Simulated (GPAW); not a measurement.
Consider Cu2Se (Fm-3m).

```
Se Cu
1.0
     0.00000    2.90101    2.90101
     2.90101    0.00000    2.90101
     2.90101    2.90101    0.00000
Se Cu
1 2
Direct
  0.00000 0.00000 0.00000
  0.25000 0.25000 0.25000
  0.75000 0.75000 0.75000
```

Absorber: atom 1, with 8 Cu at 2.51 Å (cubic, site symmetry m-3m). Method: GPAW, LDA, excited-electron core hole (neutral cell), 12-atom cell with 5.8 Å between holes, 5×5×5 k points, dipole transitions, Gaussian full width 2.33 eV up to 4 eV, rising linearly to 3.5 eV at 25 eV.

**Question.** Where do the maxima of the Se K edge fall?

Main maxima up to 30 eV above the zero (height): 4.2 eV (1.95), 13.2 eV (0.98) and 23.8 eV (0.84). A K edge sees empty p states on the absorber. 

The Se K spectrum (energy from the lowest empty level; intensity scaled to a mean of 1 over the first 20 eV):

```csv
E (eV),intensity
-2.0,0.02
-1.0,0.13
0.0,0.44
1.0,0.81
2.0,1.22
3.0,1.70
4.0,1.95
5.0,1.83
6.0,1.48
7.0,1.07
8.0,0.79
9.0,0.62
10.0,0.57
11.0,0.72
12.0,0.91
13.0,0.98
14.0,0.94
15.0,0.83
16.0,0.73
17.0,0.71
18.0,0.72
19.0,0.73
20.0,0.75
21.0,0.78
22.0,0.80
23.0,0.83
24.0,0.84
25.0,0.80
26.0,0.72
27.0,0.68
28.0,0.72
29.0,0.81
30.0,0.89
31.0,0.92
```

The script folds with a Gaussian, whereas the core hole's own line is a Lorentzian, so the onset is too steep and the first peak too high. The unit cell's mesh shows no gap over 0.35 eV. That is right for a metallic compound; for a small-gap or correlated insulator it would be the fault of the functional or of the assumed magnetic order, and the hole would be screened too well. The holes are only 5.8 Å apart, so the shape is probably not converged with cell size; no larger cell was run here. The structure is a computed Materials Project entry and may be a hypothetical form.

What the underlying runs cost (GPAW, LDA, Cu2Se, cutoff 430 eV), all on 2 MPI ranks of Arm Neoverse V1, shared host:

| run | atoms | k-mesh | spectrum's k-mesh | empty bands | core hole | wall time |
| --- | --- | --- | --- | --- | --- | --- |
| SCF | 3 | 7×7×7 | – | – | – | 6.5 s |
| core-level spectrum | 12 | 4×4×4 | 5×5×5 | 119 | XCH | 2.6 min |

[Banner, clock and machine lines of the logs are left out without a mark of their own.]

[Logs are printed without paths, hosts, clocks, repeated set-up lines and the standing remarks that a program may print on its own settings, such as how far it seeks lower states.]

[Hosts, paths, dates, database ids (printed as entryN), source tags and the programs' standing remarks are cut or masked in the printed files.]

[Lists of maxima count a maximum above −3 eV only where it reaches 4 % of the highest in the window and stands out from its surroundings by 2 % of it (1.5 % where it reaches 55 %); shoulders and weaker maxima are passed over, and of the rest the first, up to two pre-edge ones and the few strongest are named.]
